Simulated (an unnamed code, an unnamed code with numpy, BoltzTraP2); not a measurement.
# Carriers in ZnCdSe2, part 2 of 3

How do electrons and holes move in ZnCdSe2? Find the band edges, their curvature and the transport coefficients against doping.

unnamed code; DFT PBEsol, scalar-relativistic, plane waves, PAW.

So far, gap on the ground-state mesh (eV): step 2 (a first look on a coarse mesh) 0.541; step 3 (relaxing cell and atoms, k-mesh 12×12×6, smearing width 0.02 eV) 0.657. The relaxed cell has a = 4.125, c = 6.830 Å (conventional setting).

**4. Tighter thresholds**

The runs that follow take small differences, which need a base closer to rest than an ordinary relaxation gives.

The input, input.yaml:

```yaml
crystal:
  lattice:
    - [4.1248590168, -2.818e-07, 0.0]
    - [-2.0624292643, 3.5722328365, 0.0]
    - [0.0, 0.0, 6.8299942149]
  atoms:
    - { symbol: Zn, position: [0.0, 0.0, 0.0011783398] }
    - { symbol: Cd, position: [0.6666666667, 0.3333333333, 0.4934456776] }
    - { symbol: Se, position: [0.6666666667, 0.3333333333, 0.1092564984] }
    - { symbol: Se, position: [0.0, 0.0, 0.6441194841] }
kpoints:
  mp_grid: { grid: [12, 12, 6] }
hamiltonian:
  xc: pbesol
scf:
  occupations: { method: fixed }
output:
  forces: true
  stress: true
  eigenvalues: true
relax:
  adjacent_minimum: "off"
  f_tol: 0.001
  max_steps: 60
  cell: { stress_tol: 0.01 }
```

Run with:

```console
> dft run input.yaml --threads 2 --pin off --max-ram 5120MiB --backend cpu --events-out ev --progress --plain --runs-dir out
```

Numbers of over 12 decimals in the logs are rounded to 6 here.

The log of the run:

```text
[...]
Crystal: 4 atoms, lattice volume = 100.640 Å³
Basis set: ecut = 420 eV, 1967 PW (Γ), exchange–correlation on 60×60×96 points (8 copies of the dense FFT grid, shifted against one another)
Bands: 39, of which v1, the nominal top of the filled ones, is band 32 counted from 1 (31 counted from 0)
Symmetry: 6 space group operations
[...]
k-points: 100 of 864 (time reversal used)
[...]
cell:  # Å, volume = 100.5938 Å³
    - [4.123569, -2.817430321787002e-7, 0]
    - [-2.061784, 3.571115, 0]
    - [0, 0, 6.831158]
  atoms:
    - { symbol: Zn, position: [-2.775557561562891e-17, 0, 0.0011642] }
    - { symbol: Cd, position: [0.666667, 0.333333, 0.493326] }
    - { symbol: Se, position: [0.666667, 0.333333, 0.109313] }
    - { symbol: Se, position: [-2.7755575615628914e-17, 0, 0.644197] }
[key lines of the parts left out:]
SCF converged after 6 iterations
Free energy (F): -22315.756186 eV
Fermi energy:    7.304993 eV
P = ⅓ Tr σ = 0.0003 GPa (0.003 kbar)
```

Elapsed: 67 s, on 2 threads of AMD EPYC 7R43, shared host; peak memory 0.62 GiB.

Little changed from the start: no atom moved by 0.005 Å and no cell edge by 0.1 %.

Numbers from this step:

| Quantity | Value |
| --- | --- |
| pressure | 2.75e-4 GPa |
| volume per atom | 25.15 Å³ |
| gap on the ground-state mesh | 0.6560 eV |
| direct gap on the ground-state mesh | 0.6560 eV |

**5. Bands over the whole zone**

A mesh of 18×18×8 points at fixed density shows where the extrema lie and feeds the interpolation.

The input, input.yaml:

```yaml
crystal:
  lattice:
    - [4.1235685875, -2.817e-07, 0.0]
    - [-2.0617840497, 3.5711152919, 0.0]
    - [0.0, 0.0, 6.8311577852]
  atoms:
    - { symbol: Zn, position: [0.0, 0.0, 0.0011641996] }
    - { symbol: Cd, position: [0.6666666667, 0.3333333333, 0.4933257001] }
    - { symbol: Se, position: [0.6666666667, 0.3333333333, 0.1093128349] }
    - { symbol: Se, position: [0.0, 0.0, 0.6441972654] }
kpoints:
  mp_grid: { grid: [12, 12, 6] }
  band_path:
    path:
      - [[0.0, 0.0, 0.0], [0.5, 0.0, 0.0], [0.33333333, 0.33333333, 0.0], [0.0, 0.0, 0.0], [0.0, 0.0, 0.5], [0.5, 0.0, 0.5], [0.33333333, 0.33333333, 0.5], [0.0, 0.0, 0.5]]
      - [[0.5, 0.0, 0.5], [0.5, 0.0, 0.0]]
      - [[0.33333333, 0.33333333, 0.5], [0.33333333, 0.33333333, 0.0]]
    npoints: 8
hamiltonian:
  xc: pbesol
scf:
  occupations: { method: gaussian, width: 0.01 }
  n_extra_bands: 10
output:
  eigenvalues: true
  boltztrap: { nscf_kmesh: [18, 18, 8] }
checkpoint:
  read: start.run
  write: ck
  compress: false
  write_wavefunctions: false
  write_every: 100000
```

The log of the run:

```text
Warning: checkpoint.read: basis.xc_grid differs: saved 2, current 1 (points along each axis for each point of the dense box; where the key is left out runs that use forces, runs that use the stress, dielectric runs by a finite field, finite-displacement phonons, runs of phonons.displacement_patterns under a GGA or a meta-GGA, phonons by method: dfpt, dielectric runs by the response, runs on support functions, runs on [...]
[...]
Crystal: 4 atoms, lattice volume = 100.594 Å³
Basis set: ecut = 420 eV, 1967 PW (Γ)
Bands: 42, of which v1, the nominal top of the filled ones, is band 32 counted from 1 (31 counted from 0)
Symmetry: 6 space group operations
[...]
k-points: 100 of 864 (time reversal used)
[...]
SCF iter   2: F=-22315.756214 eV  HF=-22315.756214 eV  |F-HF|=0.00e0  |Δ(HF+E_count)|=   4.37e-9  Δρ=3.99e-7  dr2=6.29e-11  ethr=1.00e-12  ⟨swp⟩=5.4  Hψ=14235  notcnv=0
SCF 1 converged in 2 iterations: F = -22315.756214 eV  dr2 = 6.29e-11
[...]
NSCF: frozen V_eff on 75 k-points
[...]
SCF converged after 2 iterations
Free energy (F): -22315.756214 eV
[...]
Internal energy: -22315.756214 eV  (E = F + TS)
E sigma→0 (E₀):  -22315.756214 eV
Fermi energy:    7.633026 eV
[...]
--- Band table (eV; the first three rows and the last of 100) ---
  k-point 0: bands = [... 28 lower, 6.2915, 7.0377, 7.3050, 7.3050, 7.9610, 9.5371, 12.8766, 12.8766, ... 6 higher]
  k-point 1: bands = [... 28 lower, 6.3337, 6.3337, 7.2508, 7.2508, 8.5912, 9.6234, 12.8332, 12.9140, ... 6 higher]
  k-point 2: bands = [... 28 lower, 6.4369, 6.4369, 7.1238, 7.1238, 9.1735, 9.9261, 12.5057, 13.0165, ... 6 higher]
  k-point 99: bands = [... 28 lower, 4.1887, 4.7138, 5.8484, 5.9939, 10.7647, 10.9236, 12.6206, 13.2138, ... 6 higher]
```

It took 55 s on 2 threads; peak memory 0.81 GiB; 1.8 min of CPU time.

Numbers from this step:

```
energy per atom : -5578.9391 eV
```

Electronic bands along the path, in eV, zero at the Fermi level of the run; v1 is the highest filled band, c1 the lowest empty one:

| point | v4 | v3 | v2 | v1 | c1 | c2 | c3 | c4 |
| --- | --- | --- | --- | --- | --- | --- | --- | --- |
| Γ | -1.34 | -0.59 | -0.33 | -0.33 | 0.33 | 1.90 | 5.24 | 5.24 |
| halfway | -2.64 | -2.00 | -1.04 | -0.74 | 2.27 | 3.05 | 4.72 | 5.50 |
| M | -3.46 | -2.52 | -2.03 | -1.14 | 2.52 | 3.03 | 4.19 | 5.88 |
| halfway | -3.49 | -2.93 | -2.15 | -1.76 | 3.59 | 3.70 | 3.98 | 5.95 |
| K | -3.92 | -2.64 | -2.55 | -2.26 | 3.38 | 4.55 | 4.68 | 6.41 |
| halfway | -3.03 | -2.34 | -1.20 | -1.10 | 2.76 | 3.80 | 4.53 | 4.89 |
| Γ | -1.34 | -0.59 | -0.33 | -0.33 | 0.33 | 1.90 | 5.24 | 5.24 |
| halfway | -1.25 | -1.25 | -0.44 | -0.44 | 1.31 | 2.12 | 5.01 | 5.33 |
| A | -1.13 | -1.13 | -0.59 | -0.59 | 1.69 | 2.52 | 4.81 | 5.46 |
| halfway | -2.22 | -1.84 | -1.70 | -1.13 | 2.70 | 3.24 | 4.29 | 5.05 |
| L | -2.18 | -2.09 | -1.91 | -1.60 | 2.18 | 2.49 | 3.91 | 4.67 |
| halfway | -2.92 | -2.41 | -1.88 | -1.67 | 2.81 | 2.98 | 4.50 | 5.18 |
| H | -3.44 | -2.92 | -1.78 | -1.64 | 3.13 | 3.29 | 4.99 | 5.58 |
| halfway | -2.24 | -2.06 | -1.82 | -1.54 | 3.12 | 3.54 | 4.38 | 5.04 |
| A | -1.13 | -1.13 | -0.59 | -0.59 | 1.69 | 2.52 | 4.81 | 5.46 |
| jump to L | -2.18 | -2.09 | -1.91 | -1.60 | 2.18 | 2.49 | 3.91 | 4.67 |
| halfway | -2.92 | -2.39 | -1.77 | -1.34 | 2.18 | 2.81 | 4.45 | 5.05 |
| M | -3.46 | -2.52 | -2.03 | -1.14 | 2.52 | 3.03 | 4.19 | 5.88 |
| jump to H | -3.44 | -2.92 | -1.78 | -1.64 | 3.13 | 3.29 | 4.99 | 5.58 |
| halfway | -3.74 | -2.54 | -2.17 | -2.13 | 3.83 | 3.93 | 3.98 | 5.82 |
| K | -3.92 | -2.64 | -2.55 | -2.26 | 3.38 | 4.55 | 4.68 | 6.41 |

On this path the gap is direct, 0.66 eV, with the valence top at Γ and the conduction bottom at Γ.

**6. Effective masses**

Central differences along 13 directions give the curvature at each extremum. Two step lengths are used, which the caption names.

input.yaml, the sections that differ from step 5:

```yaml
kpoints:
  mp_grid: { grid: [12, 12, 6] }
output:
  eigenvalues: true
  eigenstates:
    kpoints:
      - [0.0, 0.0, 0.0]
      - [0.005250291, -0.002625145, 0.0]
      - [0.0, 0.004546885, 0.0]
      - [0.0, 0.0, 0.0086977]
      - [0.003712516, 0.001358876, 0.0]
      - [0.003712516, -0.005071391, 0.0]
      - [0.003712516, -0.001856258, 0.006150203]
      - [0.003712516, -0.001856258, -0.006150203]
      [... 98 more points cut here ...]
# crystal, hamiltonian, scf, checkpoint: as in step 5
```

The log of the run:

```text
[...]
Crystal: 4 atoms, lattice volume = 100.594 Å³
Basis set: ecut = 420 eV, 1967 PW (Γ)
Bands: 42, of which v1, the nominal top of the filled ones, is band 32 counted from 1 (31 counted from 0)
Symmetry: 6 space group operations
[...]
k-points: 100 of 864 (time reversal used)
[...]
SCF iter   2: F=-22315.756214 eV  HF=-22315.756214 eV  |F-HF|=0.00e0  |Δ(HF+E_count)|=   4.37e-9  Δρ=3.99e-7  dr2=6.29e-11  ethr=1.00e-12  ⟨swp⟩=5.4  Hψ=14235  notcnv=0
SCF 1 converged in 2 iterations: F = -22315.756214 eV  dr2 = 6.29e-11
[...]
SCF converged after 2 iterations
Free energy (F): -22315.756214 eV
[...]
Internal energy: -22315.756214 eV  (E = F + TS)
E sigma→0 (E₀):  -22315.756214 eV
Fermi energy:    7.633026 eV
[...]
--- Band table (eV; the first three rows and the last of 100) ---
  k-point 0: bands = [... 28 lower, 6.2915, 7.0377, 7.3050, 7.3050, 7.9610, 9.5371, 12.8766, 12.8766, ... 6 higher]
  k-point 1: bands = [... 28 lower, 6.3337, 6.3337, 7.2508, 7.2508, 8.5912, 9.6234, 12.8332, 12.9140, ... 6 higher]
  k-point 2: bands = [... 28 lower, 6.4369, 6.4369, 7.1238, 7.1238, 9.1735, 9.9261, 12.5057, 13.0165, ... 6 higher]
  k-point 99: bands = [... 28 lower, 4.1887, 4.7138, 5.8484, 5.9939, 10.7647, 10.9236, 12.6206, 13.2138, ... 6 higher]
```

It took 29 s on 2 threads; peak memory 0.62 GiB.

This step gave:

- gap: 0.656 eV
- least direct gap at the extrema: 0.656 eV

Principal masses from central differences at 0.008 and 0.03 1/Å; none where several bands meet, where no mass tensor could be fitted or where the gap at the point is too small for a parabola. Band extrema:

| band | point | k1 | k2 | k3 | valleys in the zone | degeneracy | E - E_VBM (eV) | direct gap there (eV) | m1 (m_e) | m2 (m_e) | m3 (m_e) | DOS mass of one valley (m_e) | conductivity mass (m_e) | non-parabolicity (1/eV) |
| --- | --- | --- | --- | --- | --- | --- | --- | --- | --- | --- | --- | --- | --- | --- |
| conduction | Γ | 0 | 0 | 0 | 1 | 1 | 0.656 | 0.656 | 0.0682 | 0.0682 | 0.0747 | 0.0703 | 0.0702 | 1.3 |
| valence | Γ | 0 | 0 | 0 | 1 | 2 | 0 | 0.656 | - | - | - | - | - | - |

Cartesian directions of the cell. Directional masses, by row:

| band | point | branch from the edge | offset from the edge (eV) | m along 100 (m_e) | m along 010 (m_e) | m along 001 (m_e) | m along 110 (m_e) | m along 101 (m_e) | m along 011 (m_e) | m along 111 (m_e) |
| --- | --- | --- | --- | --- | --- | --- | --- | --- | --- | --- |
| conduction | Γ | 1 | 0 | 0.0682 | 0.0682 | 0.0747 | 0.0682 | 0.0713 | 0.0713 | 0.0702 |
| valence | Γ | 1 | 0 | 1.46 | 1.47 | 1.57 | 1.47 | 1.51 | 1.48 | 1.52 |
| valence | Γ | 2 | 0 | 0.0702 | 0.0702 | 1.57 | 0.0702 | 0.135 | 0.135 | 0.103 |

The band alignment (eV, zero at the valence-band maximum):

|  | energy (eV) |
| --- | --- |
| conduction Γ | 0.66 |
| valence Γ | 0.00 |
| valence Γ | 0.00 |

The refined gap is 0.656 eV, within a few meV of the value on the ground-state mesh.

**7. Boltzmann transport at constant relaxation time**

Boltzmann transport with one relaxation time: doping only moves the chemical potential, and τ drops out of the Seebeck and Hall coefficients.

This step: DFT PBEsol, scalar-relativistic, plane waves, PAW (unnamed code with numpy post-processing).

This step gave:

* hole density-of-states mass at 300 K: 1.56 m_e, all valleys
* electron density-of-states mass at 300 K: 0.0817 m_e, all valleys; rough where light
* gap used: 0.656 eV

Rigid bands, constant relaxation time; rows that the mesh does not resolve are left out; y agrees with x. Transport, by row:

| T (K) | doping (cm^-3, + holes) | mu - E_VBM (eV) | S x (uV/K) | S z (uV/K) | sigma/tau x (1/(Ω m s)) | sigma/tau z (1/(Ω m s)) | kappa_e/tau x (W/(m K s)) | kappa_e/tau z (W/(m K s)) | S² sigma/tau x (W/(m K² s)) | S² sigma/tau z (W/(m K² s)) | R_H, B along z (cm³/C) | Lorenz number (1e-8 V²/K²) | conductivity mass (m_e) | minority/majority carriers | mean S with tau ~ 1/DOS (uV/K) |
| --- | --- | --- | --- | --- | --- | --- | --- | --- | --- | --- | --- | --- | --- | --- | --- |
| 300 | -3.00e20 | 1.617 | -12.1 | -11.5 | 3.01e19 | 2.93e19 | 2.19e14 | 2.15e14 | 4.38e9 | 3.88e9 | -0.0209 | 2.43 | 0.284 | 1.10e-28 | 2 |
| 300 | -1.00e20 | 1.258 | -16.9 | -17.8 | 1.47e19 | 1.48e19 | 1.07e14 | 1.08e14 | 4.18e9 | 4.68e9 | -0.0627 | 2.43 | 0.192 | 3.70e-22 | -1.4 |
| 300 | 1.00e17 | 0.1601 | 756.2 | 748.9 | 3.25e15 | 1.75e15 | 1.78e10 | 9.77e9 | 1.86e9 | 9.84e8 | 199 | 1.83 | 1.02 | 2.70e-8 | 708 |
| 300 | 1.00e18 | 0.1004 | 557.9 | 550.7 | 3.25e16 | 1.75e16 | 1.78e11 | 9.78e10 | 1.01e10 | 5.32e9 | 19.9 | 1.84 | 1.02 | 2.70e-10 | 509.8 |
| 300 | 3.00e18 | 0.0716 | 463.4 | 456.4 | 9.76e16 | 5.26e16 | 5.36e11 | 2.94e11 | 2.10e10 | 1.10e10 | 6.6 | 1.84 | 1.02 | 3.00e-11 | 415.6 |
| 300 | 1.00e19 | 0.0392 | 360.4 | 353.8 | 3.26e17 | 1.75e17 | 1.80e12 | 9.83e11 | 4.24e10 | 2.19e10 | 1.96 | 1.85 | 1.02 | 2.60e-12 | 313.3 |
| 300 | 3.00e19 | 0.0072 | 267.9 | 262.5 | 9.86e17 | 5.24e17 | 5.51e12 | 2.99e12 | 7.08e10 | 3.61e10 | 0.635 | 1.87 | 1.02 | 2.50e-13 | 222.8 |
| 300 | 1.00e20 | -0.0362 | 171.7 | 169.4 | 3.34e18 | 1.74e18 | 1.94e13 | 1.03e13 | 9.83e10 | 4.98e10 | 0.174 | 1.94 | 1.01 | 1.40e-14 | 131.9 |
| 300 | 3.00e20 | -0.0964 | 98 | 98 | 9.88e18 | 5.11e18 | 6.29e13 | 3.22e13 | 9.50e10 | 4.91e10 | 0.0466 | 2.12 | 1.02 | 4.50e-16 | 64.4 |
| 300 | 1.00e21 | -0.2138 | 50.7 | 44.3 | 2.96e19 | 1.48e19 | 2.14e14 | 1.05e14 | 7.61e10 | 2.91e10 | 0.00883 | 2.4 | 1.14 | 1.40e-18 | 15.5 |
| 600 | -3.00e20 | 1.61 | -24.9 | -21.7 | 2.98e19 | 2.91e19 | 4.37e14 | 4.19e14 | 1.86e10 | 1.37e10 | -0.0211 | 2.43 | 0.286 | 1.40e-14 | 4.1 |
| 600 | -1.00e20 | 1.25 | -36.5 | -36.4 | 1.45e19 | 1.46e19 | 2.08e14 | 2.08e14 | 1.93e10 | 1.93e10 | -0.0633 | 2.38 | 0.194 | 4.60e-11 | -3.4 |
| 600 | -3.00e19 | 0.9791 | -62.7 | -65 | 6.04e18 | 5.98e18 | 8.31e13 | 8.20e13 | 2.38e10 | 2.53e10 | -0.212 | 2.29 | 0.14 | 2.90e-8 | -15.5 |
| 600 | -1.00e18 | 0.6348 | -266.9 | -269.1 | 2.90e17 | 2.75e17 | 3.28e12 | 3.15e12 | 2.07e10 | 1.99e10 | -6.4 | 1.89 | 0.0989 | 6.70e-4 | -212.2 |
| 600 | -1.00e17 | 0.5112 | -443 | -450.2 | 3.20e16 | 3.02e16 | 6.77e11 | 5.05e11 | 6.28e9 | 6.12e9 | -58.7 | 3.29 | - | 0.068 | -397.7 |
| 600 | 1.00e17 | 0.3725 | 243.3 | 14.2 | 5.67e15 | 3.89e15 | 1.94e12 | 1.38e12 | 3.35e8 | 789000 | -79 | 57.5 | - | 0.07 | -603 |
| 600 | 1.00e18 | 0.257 | 634.9 | 621.7 | 3.24e16 | 1.69e16 | 6.89e11 | 4.93e11 | 1.30e10 | 6.53e9 | 14.4 | 3.82 | 1.04 | 8.00e-4 | 41.8 |
| 600 | 3.00e18 | 0.2 | 550.3 | 545.2 | 9.64e16 | 5.00e16 | 1.19e12 | 6.52e11 | 2.92e10 | 1.49e10 | 4.99 | 2.08 | 1.04 | 8.90e-5 | 404.2 |
| 600 | 1.00e19 | 0.1369 | 448 | 443.9 | 3.21e17 | 1.66e17 | 3.63e12 | 1.86e12 | 6.44e10 | 3.28e10 | 1.49 | 1.88 | 1.05 | 7.90e-6 | 385.5 |
| 600 | 3.00e19 | 0.0777 | 354.5 | 350.6 | 9.62e17 | 4.98e17 | 1.09e13 | 5.52e12 | 1.21e11 | 6.12e10 | 0.491 | 1.87 | 1.05 | 8.30e-7 | 300 |
| 600 | 1.00e20 | 0.0072 | 254.3 | 250.8 | 3.19e18 | 1.64e18 | 3.69e13 | 1.86e13 | 2.07e11 | 1.03e11 | 0.14 | 1.92 | 1.05 | 6.40e-8 | 201.6 |
| 600 | 3.00e20 | -0.0718 | 170.2 | 166.6 | 9.39e18 | 4.80e18 | 1.15e14 | 5.75e13 | 2.72e11 | 1.33e11 | 0.0409 | 2.03 | 1.08 | 4.60e-9 | 118.6 |
| 600 | 1.00e21 | -0.199 | 100.2 | 96.4 | 2.90e19 | 1.43e19 | 3.89e14 | 1.99e14 | 2.91e11 | 1.33e11 | 0.0091 | 2.25 | 1.17 | 1.20e-10 | 52.2 |
| 900 | -1.00e20 | 1.236 | -55.1 | -54.5 | 1.42e19 | 1.43e19 | 2.99e14 | 2.95e14 | 4.30e10 | 4.24e10 | -0.0642 | 2.33 | 0.198 | 3.40e-7 | -4.6 |
| 900 | -3.00e19 | 0.9599 | -93.2 | -95.6 | 5.80e18 | 5.74e18 | 1.14e14 | 1.12e14 | 5.04e10 | 5.24e10 | -0.215 | 2.18 | 0.146 | 4.00e-5 | -31.1 |
| 900 | -1.00e19 | 0.7915 | -151.1 | -154 | 2.31e18 | 2.24e18 | 4.21e13 | 4.12e13 | 5.27e10 | 5.32e10 | -0.648 | 2.03 | 0.123 | 0.001 | -91.1 |
| 900 | -3.00e18 | 0.6616 | -232.7 | -236.8 | 7.71e17 | 7.41e17 | 1.53e13 | 1.39e13 | 4.18e10 | 4.16e10 | -2.12 | 2.16 | 0.113 | 0.018 | -175 |
| 900 | -1.00e18 | 0.5755 | -292.8 | -304.7 | 3.08e17 | 2.93e17 | 1.14e13 | 8.18e12 | 2.64e10 | 2.72e10 | -5.37 | 3.78 | - | 0.14 | -251.6 |
| 900 | -1.00e17 | 0.5068 | -282 | -329.4 | 1.46e17 | 1.34e17 | 1.63e13 | 9.65e12 | 1.16e10 | 1.45e10 | -10.5 | 11.1 | - | 0.8 | -322.7 |
| 900 | 1.00e17 | 0.4895 | -252.7 | -319.5 | 1.23e17 | 1.11e17 | 1.86e13 | 1.09e13 | 7.87e9 | 1.13e10 | -11.7 | 15 | - | 0.8 | -340.2 |
| 900 | 1.00e18 | 0.4244 | 30.9 | -138.7 | 8.37e16 | 6.40e16 | 2.62e13 | 1.70e13 | 79900000 | 1.23e9 | -9.65 | 33.4 | - | 0.15 | -403.4 |
| 900 | 3.00e18 | 0.3501 | 417.1 | 292.4 | 1.12e17 | 6.56e16 | 2.05e13 | 1.67e13 | 1.96e10 | 5.60e9 | 0.344 | 22.1 | 0.894 | 0.023 | -436.4 |
| 900 | 1.00e19 | 0.2577 | 484.6 | 464.2 | 3.12e17 | 1.62e17 | 1.20e13 | 9.14e12 | 7.33e10 | 3.48e10 | 1.1 | 4.68 | 1.08 | 0.0021 | -190 |
| 900 | 3.00e19 | 0.1709 | 409.3 | 404.7 | 9.19e17 | 4.68e17 | 1.79e13 | 1.04e13 | 1.54e11 | 7.67e10 | 0.406 | 2.23 | 1.1 | 2.30e-4 | 199.5 |
| 900 | 1.00e20 | 0.0714 | 310.1 | 307.6 | 3.04e18 | 1.54e18 | 5.32e13 | 2.82e13 | 2.92e11 | 1.46e11 | 0.12 | 1.96 | 1.11 | 1.90e-5 | 235.6 |
| 900 | 3.00e20 | -0.0307 | 222.4 | 220.6 | 8.96e18 | 4.52e18 | 1.59e14 | 8.41e13 | 4.43e11 | 2.20e11 | 0.0367 | 1.99 | 1.13 | 1.70e-6 | 162.3 |
| 900 | 1.00e21 | -0.1762 | 139.5 | 140.7 | 2.83e19 | 1.41e19 | 5.26e14 | 2.83e14 | 5.51e11 | 2.79e11 | 0.00904 | 2.1 | 1.2 | 7.90e-8 | 87.8 |

Mean of the diagonal. Seebeck coefficient against p-type doping:

| p-type doping (cm^-3) | 300 K (μV/K) | 600 K (μV/K) | 900 K (μV/K) |
| --- | --- | --- | --- |
| 1.0e17 | 754 | 167 | -275 |
| 1.0e18 | 556 | 630 | -25.6 |
| 3.0e18 | 461 | 549 | 376 |
| 1.0e19 | 358 | 447 | 478 |
| 3.0e19 | 266 | 353 | 408 |
| 1.0e20 | 171 | 253 | 309 |
| 3.0e20 | 98 | 169 | 222 |
| 1.0e21 | 48.6 | 98.9 | 140 |

The density of states has structure finer than the step of the table below, so its rows give means over 0.1 eV, whole bins alone (the curve runs from -1.5 to 2.14 eV). Peaks (eV: height): -1.34: 6.30.

The density of states by energy, zero at the valence-band maximum; means over each step:

| energy (eV) | density of states (states/eV/cell) |
| --- | --- |
| -1.4 | 4.27 |
| -1.3 | 5.19 |
| -1.2 | 4.18 |
| -1.1 | 3.70 |
| -1.0 | 3.29 |
| -0.9 | 2.85 |
| -0.8 | 2.30 |
| -0.7 | 1.87 |
| -0.6 | 1.63 |
| -0.5 | 1.45 |
| -0.4 | 1.30 |
| -0.3 | 1.16 |
| -0.2 | 0.726 |
| -0.1 | 0.445 |
| 0.0 | 0.101 |
| 0.1 | 0 |
| 0.2 | 0 |
| 0.3 | 0 |
| 0.4 | 0 |
| 0.5 | 0 |
| 0.6 | 0 |
| 0.7 | 0.00330 |
| 0.8 | 0.00695 |
| 0.9 | 0.0126 |
| 1.0 | 0.0177 |
| 1.1 | 0.0248 |
| 1.2 | 0.0317 |
| 1.3 | 0.0406 |
| 1.4 | 0.0505 |
| 1.5 | 0.0613 |
| 1.6 | 0.0778 |
| 1.7 | 0.0918 |
| 1.8 | 0.112 |
| 1.9 | 0.140 |
| 2.0 | 0.177 |

The hot, lightly doped rows show conduction by both carriers. Its onset is set by the gap, which a semilocal level does not get right.

Settings: bands on 18×18×8 points, 1508 star functions (5 a point), sums on 90×90×48; no shift of the gap.

The thermal density-of-states mass of electrons, 0.082 mₑ, differs from 0.070 mₑ from the curvature and the valley count: the sum on the mesh is rough for so light a band.

(Part 2 of 3 ends here.)

[Launcher and loader lines and one remark on files are left out of these logs.]

[Logs are printed without paths, hosts, clocks, repeated set-up lines and the standing remarks that a program may print on its own settings, such as how far it seeks lower states.]

[Hosts, paths, dates, database ids (printed as entryN), source tags and the programs' standing remarks are cut or masked in the printed files.]
